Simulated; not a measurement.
## Charge state 0 of Na_Al in AlN (F-43m)

How does the lattice of AlN (F-43m) respond to Na_Al at charge 0, and which states lie at the filling edge? The model is a cell of 54 host atoms with 1 Al taken out and 1 Na put in.

Method: plane-wave PAW DFT, r2SCAN; relaxation and single points of a defect supercell.

## Step 1: Set-up

The cell holds 54 atoms: 26 Al, 27 N and 1 Na. Its edges and angles: a = 9.269 Å, b = 9.269 Å, c = 9.269 Å, α = 60.0°, β = 60.0°, γ = 60.0°. It derives from AlN (space group F-43m). Nearest the centre at fractional (0.333, 0.667, 0.667): Na35 at 0.00 Å, N34 at 1.89 Å, N30 at 1.89 Å, N18 at 1.89 Å, N36 at 1.89 Å, Al23 at 3.09 Å, Al31 at 3.09 Å, Al5 at 3.09 Å.

Coordinates:

```xyz
54
Lattice="0.0000 6.5542 6.5542 6.5542 0.0000 6.5542 6.5542 6.5542 0.0000" Properties=species:S:1:pos:R:3 pbc="T T T"
Al    0.0000    0.0000    0.0000
N     1.0924    1.0924    1.0924
Al    2.1847    2.1847    0.0000
N     3.2771    3.2771    1.0924
Al    4.3695    4.3695    0.0000
N     5.4618    5.4618    1.0924
Al    2.1847    0.0000    2.1847
N     3.2771    1.0924    3.2771
Al    4.3695    2.1847    2.1847
N     5.4618    3.2771    3.2771
Al    6.5542    4.3695    2.1847
N     7.6466    5.4618    3.2771
Al    4.3695    0.0000    4.3695
N     5.4618    1.0924    5.4618
Al    6.5542    2.1847    4.3695
N     7.6466    3.2771    5.4618
Al    8.7389    4.3695    4.3695
N     9.8313    5.4618    5.4618
Al    0.0000    2.1847    2.1847
N     1.0924    3.2771    3.2771
Al    2.1847    4.3695    2.1847
N     3.2771    5.4618    3.2771
Al    4.3695    6.5542    2.1847
N     5.4618    7.6466    3.2771
Al    2.1847    2.1847    4.3695
N     3.2771    3.2771    5.4618
Al    4.3695    4.3695    4.3695
N     5.4618    5.4618    5.4618
Al    6.5542    6.5542    4.3695
N     7.6466    7.6466    5.4618
Al    4.3695    2.1847    6.5542
N     5.4618    3.2771    7.6466
Al    6.5542    4.3695    6.5542
N     7.6466    5.4618    7.6466
Na    8.7389    6.5542    6.5542
N     9.8313    7.6466    7.6466
Al    0.0000    4.3695    4.3695
N     1.0924    5.4618    5.4618
Al    2.1847    6.5542    4.3695
N     3.2771    7.6466    5.4618
Al    4.3695    8.7389    4.3695
N     5.4618    9.8313    5.4618
Al    2.1847    4.3695    6.5542
N     3.2771    5.4618    7.6466
Al    4.3695    6.5542    6.5542
N     5.4618    7.6466    7.6466
Al    6.5542    8.7389    6.5542
N     7.6466    9.8313    7.6466
Al    4.3695    4.3695    8.7389
N     5.4618    5.4618    9.8313
Al    6.5542    6.5542    8.7389
N     7.6466    7.6466    9.8313
Al    8.7389    8.7389    8.7389
N     9.8313    9.8313    9.8313
```

Known beforehand: the electronic dielectric constant, 4.64, and the static one, 8.51, computed on the host (DFPT, PBEsol, on the r2SCAN cell), and a cell off the functional's own equilibrium shifts the ionic part.

The cell's shortest repeat is 9.3 Å.

The run is spin-polarised, with the moment locked to 2 μB.

## Step 2: Relaxing the atoms, r2SCAN

Random displacements of about 0.05 Å break the site symmetry at the start, so that the relaxation can reach a distorted minimum if there is one. Forces are taken at one point at (¼, ¼, ¼). The moment is locked at 2 μB to get this spin state; other moments, where tried, are runs of their own.

q0_M2.relax/input.yaml reads:

```yaml
crystal:
  lattice:
    - [0.0, 6.55418986, 6.55418986]
    - [6.55418986, 0.0, 6.55418986]
    - [6.55418986, 6.55418986, 0.0]
  atoms:
    - { symbol: Al, position: [0.0, 0.0, 0.0] }
    - { symbol: "N", position: [0.08333333, 0.08333333, 0.08333333] }
    - { symbol: Al, position: [0.0, 0.0, 0.33333333] }
    - { symbol: "N", position: [0.08333333, 0.08333333, 0.41666667] }
    - { symbol: Al, position: [0.0, 0.0, 0.66666667] }
    - { symbol: "N", position: [0.08333333, 0.08333333, 0.75] }
    - { symbol: Al, position: [0.0, 0.33333333, 0.0] }
    - { symbol: "N", position: [0.08333333, 0.41666667, 0.08333333] }
    - { symbol: Al, position: [0.0, 0.33333333, 0.33333333] }
    - { symbol: "N", position: [0.08333333, 0.41666667, 0.41666667] }
    - { symbol: Al, position: [0.0, 0.33333333, 0.66666667] }
    - { symbol: "N", position: [0.08333333, 0.41666667, 0.75] }
    - { symbol: Al, position: [0.0, 0.66666667, 0.0] }
    - { symbol: "N", position: [0.08333333, 0.75, 0.08333333] }
    - { symbol: Al, position: [0.0, 0.66666667, 0.33333333] }
    - { symbol: "N", position: [0.08333333, 0.75, 0.41666667] }
    - { symbol: Al, position: [0.0, 0.66666667, 0.66666667] }
    - { symbol: "N", position: [0.08333333, 0.75, 0.75] }
    - { symbol: Al, position: [0.33333333, 0.0, 0.0] }
    - { symbol: "N", position: [0.41666667, 0.08333333, 0.08333333] }
    - { symbol: Al, position: [0.33333333, 0.0, 0.33333333] }
    - { symbol: "N", position: [0.41666667, 0.08333333, 0.41666667] }
    - { symbol: Al, position: [0.33333333, 0.0, 0.66666667] }
    - { symbol: "N", position: [0.41666667, 0.08333333, 0.75] }
    - { symbol: Al, position: [0.33333333, 0.33333333, 0.0] }
    - { symbol: "N", position: [0.41666667, 0.41666667, 0.08333333] }
    - { symbol: Al, position: [0.33333333, 0.33333333, 0.33333333] }
    - { symbol: "N", position: [0.41666667, 0.41666667, 0.41666667] }
    - { symbol: Al, position: [0.33333333, 0.33333333, 0.66666667] }
    - { symbol: "N", position: [0.41666667, 0.41666667, 0.75] }
    - { symbol: Al, position: [0.33333333, 0.66666667, 0.0] }
    - { symbol: "N", position: [0.41666667, 0.75, 0.08333333] }
    - { symbol: Al, position: [0.33333333, 0.66666667, 0.33333333] }
    - { symbol: "N", position: [0.41666667, 0.75, 0.41666667] }
    - { symbol: Na, position: [0.33333333, 0.66666667, 0.66666667] }
    - { symbol: "N", position: [0.41666667, 0.75, 0.75] }
    - { symbol: Al, position: [0.66666667, 0.0, 0.0] }
    - { symbol: "N", position: [0.75, 0.08333333, 0.08333333] }
    - { symbol: Al, position: [0.66666667, 0.0, 0.33333333] }
    - { symbol: "N", position: [0.75, 0.08333333, 0.41666667] }
    - { symbol: Al, position: [0.66666667, 0.0, 0.66666667] }
    - { symbol: "N", position: [0.75, 0.08333333, 0.75] }
    - { symbol: Al, position: [0.66666667, 0.33333333, 0.0] }
    - { symbol: "N", position: [0.75, 0.41666667, 0.08333333] }
    - { symbol: Al, position: [0.66666667, 0.33333333, 0.33333333] }
    - { symbol: "N", position: [0.75, 0.41666667, 0.41666667] }
    - { symbol: Al, position: [0.66666667, 0.33333333, 0.66666667] }
    - { symbol: "N", position: [0.75, 0.41666667, 0.75] }
    - { symbol: Al, position: [0.66666667, 0.66666667, 0.0] }
    - { symbol: "N", position: [0.75, 0.75, 0.08333333] }
    - { symbol: Al, position: [0.66666667, 0.66666667, 0.33333333] }
    - { symbol: "N", position: [0.75, 0.75, 0.41666667] }
    - { symbol: Al, position: [0.66666667, 0.66666667, 0.66666667] }
    - { symbol: "N", position: [0.75, 0.75, 0.75] }
  host:
    repeats: [3, 3, 3]
    atoms:
      - { symbol: Al, position: [0.0, 0.0, 0.0] }
      - { symbol: "N", position: [0.25, 0.25, 0.25] }
basis:
  ecutwfc: 500
  xc_grid: 2
hamiltonian:
  xc: r2scan
  pseudopotentials: { kind: paw, paw: { folder: soft_1 } }
kpoints:
  mp_grid: { grid: [1, 1, 1], shift: [0.25, 0.25, 0.25] }
magnetization:
  spin_polarized: true
  initial_magnetization: 2
  spin_locking: { lock_magnetization: hard }
scf:
  occupations: { method: fixed }
  max_iter: 60
output:
  forces: true
  charged_corrections:
    epsilon: 4.64
    static_epsilon: 8.51
    defect_position: [0.333333, 0.666667, 0.666667]
relax:
  f_tol: 0.02
  max_steps: 80
  random_displacement: { amplitude: 0.05, seed: 438 }
checkpoint:
  write: "../q0_M2.relax.run"
  compress: false
  write_wavefunctions: true
  write_every: 100000
```

The run is started by

```console
> dft run input.yaml --threads 4 --pin off --max-ram 7536MiB --backend cpu --events-out ev --progress --plain --runs-dir out
```

Numbers of over 12 decimals in the logs are rounded to 6 here.

Output:

```text
[... repeated set-up lines and file paths are left out, and long positions are rounded to six places ...]
Warning: This run holds its total moment fixed (magnetization.spin_locking.lock_magnetization: hard) and mixes its density by anderson or broyden (scf.mixing.algorithm, typed or taken by auto). [...]
Engine: dft, aarch64-unknown-linux-gnu
Pseudopotentials: kind: paw
Pseudopotential: Al, paw, valence charge 3, recommended cutoff 500 eV (meta_gga), soft_1/Al.paw
Pseudopotential: N, paw, valence charge 5, recommended cutoff 500 eV (meta_gga), soft_1/N.paw
Pseudopotential: Na, paw, valence charge 9, recommended cutoff 500 eV (meta_gga), soft_1/Na.paw
Functional definition: r2SCAN
  parameter k0 = 0.174
  parameter k1 = 0.065
  parameter a1 = 4.9479
  exchange = r2scan_x(k0 = k0, k1 = k1, a1 = a1)
  correlation = r2scan_c
Crystal: 54 atoms, lattice volume = 563.102 Å³
Basis set: ecut = 500 eV, 14331 PW (Γ), exchange–correlation on 144×144×144 points (8 copies of the dense FFT grid, shifted against one another)
Bands: 166, of which v1, the nominal top of the filled ones, is band 111 counted from 1 (110 counted from 0)
Symmetry: 1 space group operations
k-points: 1
Non-local potential: Al, projectors of the file, l = 0: 2, l = 1: 2, l = 2: 1
Non-local potential: N, projectors of the file, l = 0: 2, l = 1: 2, l = 2: 1
Non-local potential: Na, projectors of the file, l = 0: 3, l = 1: 2, l = 2: 1
PAW form: soft (Blöchl's): semilocal exchange-correlation on the pseudo side does not see the compensation charge
PAW frozen core: Al, regenerated for the run's functional (the file was generated under x = pbe(κ = 0.804, μ = 0.219515), c = pbe(β = 0.066725))
PAW frozen core: N, regenerated for the run's functional (the file was generated under x = pbe(κ = 0.804, μ = 0.219515), c = pbe(β = 0.066725))
PAW frozen core: Na, regenerated for the run's functional (the file was generated under x = pbe(κ = 0.804, μ = 0.219515), c = pbe(β = 0.066725))
PAW one-centre angular grid: Al, 302 points (default); XC on 160 Gauss nodes
PAW one-centre angular grid: N, 302 points (default); XC on 160 Gauss nodes
PAW one-centre angular grid: Na, 302 points (default); XC on 317 of its mesh's 2451 points in the sphere
Initial density: superposition of atomic densities (chi_scale 0.1, normalization cell, long waves kept (reshape's long-wave potential 0.15 eV rms))
Starting moments: Σ|m| = 2 μB on 54 of 54 sites
Initial wavefunctions: pseudopotential atomic-orbital guess
Functional: x = r2scan, c = r2scan; τ floored in thin density (d = 2e-4 eV/Å³)
SCF iter   1: F=—  HF=-26031.086980 eV  |F-HF|=—  |Δ(HF+E_count)|=         —  Δρ=6.92e-2 (↑6.92e-2 ↓6.64e-2)  dr2=1.38e2  dr2_τ=3.59e0  dr2_m=1.18e-1  M=2.000 μB ∫|m|=2.003 μB  β_m=1.20  ethr=3.10e-3  ⟨swp⟩=5.0  Hψ=1066  notcnv=0  defer=100
preconditioner: auto → Resta (q_TF=auto, 2.336 Å⁻¹)  ε∞=3.3  [insulator: Δε(μ)=0.068 eV  Ē_g=15.035 eV  n_scr=112 (ndim 8)  ℏωp=22.9 eV  f_vac=0.000  ε∞_Penn≈3.3]
spin=Collinear: Resta preconditioning applied to the charge; magnetization (m = ρ↑ − ρ↓) channel mixes plain (no charge-response kernel on spin).
SCF iter   2: F=—  HF=-26005.276483 eV  |F-HF|=—  |Δ(HF+E_count)|=    2.58e1  Δρ=3.99e-2 (↑3.58e-2 ↓3.99e-2)  dr2=3.66e1  dr2_τ=3.92e-1  dr2_m=6.11e-1  M=2.000 μB ∫|m|=2.399 μB  β_m=1.20  ethr=3.10e-3  ⟨swp⟩=3.0  Hψ=581  notcnv=0  defer=104  κ⁻¹=1.0e0(r=1)
SCF iter   3: F=—  HF=-26001.099473 eV  |F-HF|=—  |Δ(HF+E_count)|=    4.18e0  Δρ=2.06e-2 (↑2.06e-2 ↓1.91e-2)  dr2=6.68e0  dr2_τ=9.91e-2  dr2_m=9.48e-2  M=2.000 μB ∫|m|=2.435 μB  β_m=1.20  ethr=3.10e-3  ⟨swp⟩=2.5  Hψ=576  notcnv=0  defer=104  κ⁻¹=1.5e-1(r=2)
SCF iter   4: F=—  HF=-26001.923213 eV  |F-HF|=—  |Δ(HF+E_count)|=   8.24e-1  Δρ=2.16e-2 (↑1.30e-2 ↓2.16e-2)  dr2=4.77e0  dr2_τ=8.25e-2  dr2_m=4.12e-1  M=2.000 μB ∫|m|=2.433 μB  β_m=1.20  ethr=3.01e-3  ⟨swp⟩=3.0  Hψ=515  notcnv=0  defer=105  κ⁻¹=5.8e-2(r=3)
SCF iter   5: F=—  HF=-26002.054356 eV  |F-HF|=—  |Δ(HF+E_count)|=   1.31e-1  Δρ=1.80e-2 (↑1.16e-2 ↓1.80e-2)  dr2=3.83e0  dr2_τ=4.70e-2  dr2_m=2.10e-1  M=2.000 μB ∫|m|=2.385 μB  β_m=1.20  ethr=2.15e-3  ⟨swp⟩=2.0  Hψ=293  notcnv=0  defer=100  κ⁻¹=2.5e-3(r=4)
SCF iter   6: F=—  HF=-26002.039735 eV  |F-HF|=—  |Δ(HF+E_count)|=   1.46e-2  Δρ=1.30e-2 (↑8.03e-3 ↓1.30e-2)  dr2=1.85e0  dr2_τ=3.00e-2  dr2_m=1.44e-1  M=2.000 μB ∫|m|=2.349 μB  β_m=1.20  ethr=1.72e-3  ⟨swp⟩=2.0  Hψ=518  notcnv=0  defer=105  κ⁻¹=7.0e-4(r=5)
SCF iter   7: F=—  HF=-26002.101748 eV  |F-HF|=—  |Δ(HF+E_count)|=   6.20e-2  Δρ=1.18e-2 (↑5.79e-3 ↓1.18e-2)  dr2=1.36e0  dr2_τ=2.57e-2  dr2_m=1.57e-1  M=2.000 μB ∫|m|=2.351 μB  β_m=1.20  ethr=8.34e-4  ⟨swp⟩=2.0  Hψ=410  notcnv=0  defer=105  κ⁻¹=5.7e-4(r=6)
SCF iter   8: F=—  HF=-26002.194387 eV  |F-HF|=—  |Δ(HF+E_count)|=   9.26e-2  Δρ=1.10e-2 (↑2.60e-3 ↓1.10e-2)  dr2=1.19e0  dr2_τ=2.00e-2  dr2_m=1.47e-1  M=2.000 μB ∫|m|=2.356 μB  β_m=1.20  ethr=6.13e-4  ⟨swp⟩=2.0  Hψ=294  notcnv=0  defer=106  κ⁻¹=4.5e-4(r=7)
SCF iter   9: F=—  HF=-26002.205665 eV  |F-HF|=—  |Δ(HF+E_count)|=   1.13e-2  Δρ=1.15e-2 (↑1.57e-3 ↓1.15e-2)  dr2=1.25e0  dr2_τ=1.97e-2  dr2_m=1.70e-1  M=2.000 μB ∫|m|=2.364 μB  β_m=1.20  ethr=5.36e-4  ⟨swp⟩=2.0  Hψ=400  notcnv=0  defer=105  κ⁻¹=3.1e-4(r=8)
[...]
relax step   3: F+E_penalty+E_count = -26006.40543885 eV  Δ(F+E_penalty+E_count) = -1.319e0 eV  max|allowed force component| = 6.780e-1 eV/Å  Δτ_max = 0.2000 Å  (9 SCF iters, dr2 threshold 1.00e-4 eV, accepted)
relax step   4: F+E_penalty+E_count = -26006.54055618 eV  Δ(F+E_penalty+E_count) = -1.351e-1 eV  max|allowed force component| = 1.550e-1 eV/Å  Δτ_max = 0.0707 Å  (9 SCF iters, dr2 threshold 4.57e-5 eV, accepted)
relax step   5: F+E_penalty+E_count = -26006.54292873 eV  Δ(F+E_penalty+E_count) = -2.373e-3 eV  max|allowed force component| = 1.995e-1 eV/Å  Δτ_max = 0.0303 Å  (12 SCF iters, dr2 threshold 1.50e-6 eV, accepted)
relax step   6: F+E_penalty+E_count = -26006.55676571 eV  Δ(F+E_penalty+E_count) = -1.384e-2 eV  max|allowed force component| = 5.750e-2 eV/Å  Δτ_max = 0.0154 Å  (9 SCF iters, dr2 threshold 2.49e-6 eV, accepted)
[...]
relax step   7: F+E_penalty+E_count = -26006.55773280 eV  Δ(F+E_penalty+E_count) = -9.671e-4 eV  max|allowed force component| = 1.619e-2 eV/Å  Δτ_max = 0.0119 Å  (9 SCF iters, accepted)
NSCF: frozen V_eff on 1 k-points
the band table was solved once a step of the walk had ended and its energy, with any forces and stress, was formed, with the checks that follow a solve (1878 applications of the Hamiltonian). They found nothing against the state; [...]
iter 1 solved again at ethr=2.61e-11 eV; its pass at ethr=3.10e-3 eV (dr2=5.80e-8 eV) is discarded
SCF iter   1: F=—  HF=-26006.557733 eV  |F-HF|=—  |Δ(HF+E_count)|=         —  Δρ=2.30e-6 (↑1.89e-6 ↓2.30e-6)  dr2=5.80e-8  dr2_τ=1.33e-9  dr2_m=1.64e-9  M=2.000 μB ∫|m|=2.304 μB  β_m=1.20  ethr=2.61e-11  ⟨swp⟩=1.0  Hψ=922  notcnv=0
SCF iter   2: F=-26006.557733 eV  HF=-26006.557733 eV  |F-HF|=9.16e-9  |Δ(HF+E_count)|=   1.69e-8  Δρ=1.78e-6 (↑1.46e-6 ↓1.78e-6)  dr2=3.88e-8  dr2_τ=5.91e-10  dr2_m=5.17e-10  M=2.000 μB ∫|m|=2.304 μB  ethr=2.61e-11  ⟨swp⟩=3.0  Hψ=689  notcnv=0
SCF 8 converged in 2 iterations: F = -26006.557733 eV  dr2 = 3.88e-8
NSCF: frozen V_eff on 1 k-points
the band table was solved once a step of the walk had ended and its energy, with any forces and stress, was formed, with the checks that follow a solve (1276 applications of the Hamiltonian). They found nothing against the state; [...]
SCF converged after 2 iterations
Stability not checked: this state was not tested for a lower state beside it, because the mixer in use, unlike msr1, does not test its closes by its own steps (another_mixer; see scf.mixing.algorithm and scf.lower_state_search)
Magnetization: 2.0000 μB (112.0000 up, 110.0000 down)
Absolute magnetization: 2.3094 μB (∫|ρ↑−ρ↓|, with the PAW one-centre terms)
Spin contamination: 0.0209 ħ² per cell (⟨S²⟩ above its minimum at these occupations)
Per-site moments (μB) at R_I (Å): [(-1.4739428832572102e-5, 0.779918), (-0.000275355, 0.779679), (1.5084640552498303e-5, 0.779679), [... 51 left out ...]
Free energy (F): -26006.557733 eV
Harris-Foulkes:  -26006.557733 eV  (|F-HF|=9.16e-9)
Internal energy: -26006.557733 eV  (E = F + TS)
E sigma→0 (E₀):  -26006.557733 eV
Fermi energy:    7.630648 (↑ 7.405152, ↓ 7.630648) eV
--- Per-component energies (eV) ---
  E_band       = 117.185386
  E_kinetic    = 4359.741900
  E_local      = -7147.551587  (includes V_loc(G=0)·N_el)
  E_nonlocal   = 1452.817419
  E_hartree    = 2628.313565
  E_xc         = -2598.994538
  E_vxc        = -3201.570756  (∫ρ·V_xc dr)
  E_paw        = -16159.766988  (= ΣΔE_a)
  E_vpaw       = -775.387649  (= ΣTr[D̂ρ^β])
  E_aug_tail   = -0.000268  (compensation charges beyond the density's cutoff)
  E_vtau       = 172.508806  (kinetic-family band-sum trace: ∫τ·v_τ [+ j·A + Jᵃ·Aᵃ] dr)
  E_ewald      = -8538.729907
  E_core_change = -2.387327  (= ΣΔE_core)
  E_smearing   = -0.000000  (= −TS)
  E_closure    = 0.000000  (closes the sum)
  Σ components = -26006.557733   (vs F -26006.557733, Δ=0.00e0)
--- Forces (eV/Å), atoms counted from 1 ---
  atom   1  Al     0.00124422     0.00895552     0.00448693
  atom   2  N     -0.00187165     0.00125206     0.00080898
  [... 2 atoms left out ...]
  atom   5  Al    -0.00984542    -0.00031597    -0.00409342
  [... 7 atoms left out ...]
  atom  13  Al    -0.00290549    -0.00126015     0.00091404
  [... 4 atoms left out ...]
  atom  18  N     -0.00447620    -0.00413617     0.00346391
  [... 4 atoms left out ...]
  atom  23  Al    -0.00023735    -0.00577276    -0.00311559
  [... 6 atoms left out ...]
  atom  30  N      0.00003582    -0.01071357     0.00278673
  atom  31  Al     0.00474641    -0.00189988     0.00344668
  [... 2 atoms left out ...]
  atom  34  N      0.00342575    -0.00493459    -0.00627283
  atom  35  Na    -0.00578819     0.01636492    -0.00392275
  atom  36  N      0.00055499    -0.00389893    -0.00046566
  [... 16 atoms left out ...]
  atom  53  Al     0.00100224    -0.00068044     0.00342018
  [... 1 atom left out ...]
  max |Σ_I F_I| component: 1.42e-2 eV/Å
--- Band table (eV) ---
  k-point 0 ↑: bands = ["-44.5566", "-15.1027", "-15.1013", "-15.0122", [... 158 left out ...] "18.1542", "18.5558", "18.7061", "18.7075"]
  k-point 0 ↓: bands = ["-44.5262", "-15.0436", "-15.0432", "-14.9945", [... 158 left out ...] "18.1863", "18.5709", "18.7341", "18.7355"]
--- Relaxed structure (7 steps of the walk, 7 accepted, 0 SCFs on fresh bases) ---
  F+E_penalty+E_count = -26006.55773280 eV   max|allowed force component| = 1.619e-2 eV/Å
  atoms:
    - { symbol: Al, position: [0.001171, -0.000183, -0.001106] }
    - { symbol: N, position: [0.084507, 0.083741, 0.082808] }
    [... 2 atoms left out ...]
    - { symbol: Al, position: [-0.001102, 0.005758, 0.664791] }
    [... 7 atoms left out ...]
    - { symbol: Al, position: [-0.001035, 0.665666, 0.004766] }
    [... 4 atoms left out ...]
    - { symbol: N, position: [0.044001, 0.763401, 0.762504] }
    [... 4 atoms left out ...]
    - { symbol: Al, position: [0.336191, -0.003733, 0.667705] }
    [... 6 atoms left out ...]
    - { symbol: N, position: [0.430663, 0.377261, 0.762233] }
    - { symbol: Al, position: [0.336160, 0.668585, -0.004727] }
    [... 2 atoms left out ...]
    - { symbol: N, position: [0.430907, 0.763368, 0.375642] }
    - { symbol: Na, position: [0.330697, 0.664363, 0.662394] }
    - { symbol: N, position: [0.425755, 0.758246, 0.757283] }
    [... 16 atoms left out ...]
    - { symbol: Al, position: [0.663734, 0.668616, 0.667689] }
    [... 1 atom left out ...]
```

Elapsed: 4.8 min, on 4 threads of Arm Neoverse N1, shared host; peak memory 1.8 GiB; 19 min of CPU time.

Relaxation path:

```csv
step,energy less that of the first step (eV),largest force component (eV/Å)
1,0.0000,3.8385
2,-2.9191,2.1498
3,-4.2382,0.6780
4,-4.3733,0.1550
5,-4.3757,0.1995
6,-4.3895,0.0575
7,-4.3905,0.0162
```

The atoms that moved most (Å, from the sites as typed, ahead of the random displacement, the mean shift of all atoms taken out):

```csv
atom,dx,dy,dz,length
N18,0.176,-0.174,-0.175,0.303
N34,-0.175,-0.174,0.176,0.303
N30,-0.172,0.174,-0.171,0.298
N36,0.108,0.109,0.109,0.188
Na35,-0.037,-0.044,-0.037,0.068
Al33,-0.040,-0.039,-0.011,0.057
Al17,-0.010,-0.039,-0.040,0.057
Al29,-0.038,-0.010,-0.038,0.055
```

The largest force component ends at 0.0162 eV/Å, within the tolerance of 0.02 eV/Å. The energy fell by 4.39 eV, counted from the randomly displaced start.

Neighbours of Na35 at the end:

```csv
atom,distance (Å)
N36,2.148
N18,2.171
N34,2.171
N30,2.174
Al17,3.089
Al33,3.089
Al29,3.092
Al5,3.121
Al21,3.121
Al13,3.126
Al51,3.126
Al23,3.127
Al25,3.128
Al47,3.129
Al31,3.131
Al53,3.132
```

[end of part 1 of 2]

[Logs are printed without paths, hosts, clocks, repeated set-up lines and the standing remarks that a program may print on its own settings, such as how far it seeks lower states.]

[Hosts, paths, dates, database ids (printed as entryN), source tags and the programs' standing remarks are cut or masked in the printed files.]

[A defect's name tells the site on which it was built; relaxed atoms can leave that site.]

[For some hosts the program warned that the k-mesh of the response run may be too coarse for force constants and the static dielectric constant; such warnings are not shown here.]
